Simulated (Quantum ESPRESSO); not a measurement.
# GdSe: parallel and opposed starts, part 3 of 3

Does GdSe prefer parallel or opposed moments, or none?

Quantum ESPRESSO 7.5; PBE with U = 6 eV on Gd f (atomic projectors); plane waves with SSSP 1.3 efficiency PBE potentials, no spin-orbit coupling.

So far, absolute magnetization (μB): step 2 (run 1, typed as ferro +) 7.34.

## 4. Run 3, typed as antiferro q=(0,1/2,1/2) +− (continued)

Spin moment in the atom's sphere by atom:

```csv
atom,spin moment in the atom's sphere (μB)
Gd1,7.07
Gd2,-7.07
Se3,0.01
Se4,-0.01
```

Numbers from this step:

```yaml
smearing_term_ts: 0.02094 eV
magnetization: 0 μB
absolute_magnetization: 14.52 μB
final_state: antiferromagnetic
```

## 5. Start 4: no spin polarisation

Input file pw.in:

```
&CONTROL
  calculation = 'scf'
  prefix = 'pwscf'
  outdir = './tmp'
  pseudo_dir = './pseudo'
  disk_io = 'nowf'
/
&SYSTEM
  ibrav = 0
  celldm(1) = 8
  nat = 2
  ntyp = 2
  ecutwfc = 50
  ecutrho = 400
  nbnd = 19
  occupations = 'smearing'
  smearing = 'fd'
  degauss = 0.00367493
/
&ELECTRONS
  conv_thr = 4d-09
  electron_maxstep = 150
  mixing_beta = 0.3
/
ATOMIC_SPECIES
Gd    157.2500 Gd.paw.z_18.atompaw.wentzcovitch.v1.2.upf
Se     78.9710 Se_pbe_v1.uspp.F.UPF
CELL_PARAMETERS alat
   0.0000000000000    0.6816005915760    0.6816005915760
   0.6816005915760    0.0000000000000    0.6816005915760
   0.6816005915760    0.6816005915760    0.0000000000000
ATOMIC_POSITIONS crystal
Gd      0.0000000000    0.0000000000    0.0000000000
Se      0.5000000000    0.5000000000    0.5000000000
K_POINTS automatic
8 8 8 0 0 0
HUBBARD {atomic}
U Gd-4f 6.0000
```

Launch:

```sh
$ OMP_NUM_THREADS=1 mpirun -n 4 pw.x -nk 4 -in pw.in > pw.out
```

The program printed:

```text
     [... lines left out ...]
Program PWSCF v.7.5 starts
     [... lines left out ...]
     number of atoms/cell      =            2
     [... lines left out ...]
     number of electrons       =        24.00
     number of Kohn-Sham states=           19
     kinetic-energy cutoff     =      50.0000  Ry
     charge density cutoff     =     400.0000  Ry
     scf convergence threshold =      4.0E-09
     [... lines left out ...]
     48 Sym. Ops., with inversion, found
     [... lines left out ...]
     number of k points=    29  Fermi-Dirac smearing, width (Ry)=  0.0037
     [... lines left out ...]
     iteration # 20     ecut=    50.00 Ry     beta= 0.30
     [... lines left out ...]
     Tr[ns(  1)] =   7.43051
     [... lines left out ...]
     the Fermi energy is    12.9361 ev
!    total energy              =    -727.04680986 Ry
     estimated scf accuracy    <          1.5E-09 Ry
     smearing contrib. (-TS)   =      -0.00715684 Ry
     [... lines left out ...]
     convergence has been achieved in  20 iterations
```

Wall time 17 s (4 MPI ranks of Intel Xeon 6975P-C (Granite Rapids), shared host); peak memory 0.77 GiB.

This step gave:

```yaml
smearing_term_ts: 0.09737 eV
final_state: non-magnetic (no spin polarisation)
```

## 6. What a mistake does

One input was spoiled on purpose, to see how the program answers.

Input file pw.in:

```
&CONTROL
  calculation = 'scf'
  prefix = 'pwscf'
  outdir = './tmp'
  pseudo_dir = './pseudo'
  disk_io = 'nowf'
/
&SYSTEM
  ibrav = 0
  nat = 2
  ntyp = 3
  ecutwfc = 50
  ecutrho = 400
  nbnd = 22
  occupations = 'smearing'
  smearing = 'fd'
  degauss = 0.00367493
  nspin = 2
  starting_magnetization(1) = 0.3889
  starting_magnetization(2) = 0
/
&ELECTRONS
  conv_thr = 4d-09
  electron_maxstep = 100
  mixing_beta = 0.3
/
ATOMIC_SPECIES
Gd    157.2500 Gd.paw.z_18.atompaw.wentzcovitch.v1.2.upf
Se     78.9710 Se_pbe_v1.uspp.F.UPF
CELL_PARAMETERS angstrom
   0.0000000000    2.8855000000    2.8855000000
   2.8855000000    0.0000000000    2.8855000000
   2.8855000000    2.8855000000    0.0000000000
ATOMIC_POSITIONS crystal
Gd      0.0000000000    0.0000000000    0.0000000000
Se      0.5000000000    0.5000000000    0.5000000000
K_POINTS automatic
8 8 8 0 0 0
HUBBARD {atomic}
U Gd-4f 6.0000
```

The program printed:

```text
     [... lines left out ...]
Program PWSCF v.7.5 starts
     Error in routine  card_atomic_species (5010):
     cannot read atomic specie from: CELL_PARAMETERS angstrom
 %%%%%%%%%%%%%%%%%%%%%%%%%%%%%%%%%%%%%%%%%%%%%%%%%%%%%%%%%%%%%%%%%%%%%%%%%%%%%%
     stopping ...
```

Elapsed: 0.66 s, on 4 MPI ranks; peak memory 0.08 GiB.

The program refused the input before any cycle.

The program's message: “card_atomic_species (5010): cannot read atomic specie from: CELL_PARAMETERS angstrom”

The fault put into the input: a wrong number of types.

## 7. Ranking

An order is kept where moments of 0.15 μB or more survive with the typed signs; meshes match where a doubled cell samples the same k points as the first cell.

Orders:

```csv
start,final state,typed order kept,energy over the lowest (meV a seeded atom),largest site moment (μB),net moment (μB a cell of the first run),mesh matched,CPU time (s)
ferro +,ferromagnetic,yes,17.96,7.093,7.266,yes,75.57
"antiferro q=(0,0,1/2) +-",antiferromagnetic,yes,0,7.123,0,yes,314
"antiferro q=(0,1/2,1/2) +-",antiferromagnetic,yes,22.06,7.075,0,yes,403.4
no spin polarisation,non-magnetic,-,10936,0,0,yes,68.99
```

## 8. A Heisenberg model

E = −Σ J e·e over ordered pairs of unit vectors, so each pair counts twice. As many shells are taken as there are differences of energy, so the couplings are solved for and no residual tests the model; further shells are folded in, and shells whose pairs keep their relative signs in all orders cancel and are not probed. Couplings from the energies:

```csv
pair,distance (Å),neighbours an atom,J (meV)
Gd-Gd,4.081,12,0.2562
Gd-Gd,5.771,6,-1.753
```

## 9. Occupations of the corrected shells in the lowest state

Occupations of the Hubbard shells:

```csv
block,type,shell,spin,electrons,occupation numbers
1,Gd1,4f,up,7.01,1.001 1.001 1.001 1.002 1.002 1.002 1.002
1,Gd1,4f,down,0.0436,0.002 0.004 0.005 0.005 0.009 0.009 0.010
2,Gd2,4f,up,0.0436,0.002 0.004 0.005 0.005 0.009 0.009 0.010
2,Gd2,4f,down,7.01,1.001 1.001 1.001 1.002 1.002 1.002 1.002
```

## 10. What came out

```
lowest state found                                                     : antiferromagnetic (from antiferro q=(0,0,1/2) +-)
largest site moment                                                    : 7.12 μB
next state with moments                                                : ferromagnetic, 18.0 meV a seeded atom higher
state without moments (under the same U)                               : 10936 meV a seeded atom higher
J of the weightiest shell (Gd-Gd, 5.77 Å; E = −Σ J e·e, ordered pairs) : -1.75 meV
```

Under a U the spinless run pays the Hubbard penalty of a partly filled shell, so its energy overstates what forming the moments gains. The largest moment changes by 0.67 % between the kept orders, as for well localised moments. This is the lowest of 4 collinear or spinless starts, no proof of the ground state. The 4f shell is half filled, so the spin-only picture is fair.

[Logs and program files are shortened in this print: banners, set-up blocks, solver, clock and traceback lines can be left out without a mark of their own.]

[Logs are printed without paths, hosts, clocks, repeated set-up lines and the standing remarks that a program may print on its own settings, such as how far it seeks lower states.]

[Hosts, paths, dates, database ids (printed as entryN), source tags and the programs' standing remarks are cut or masked in the printed files.]

[Where a cell is said to come from a database of computed structures, the database is the Materials Project.]
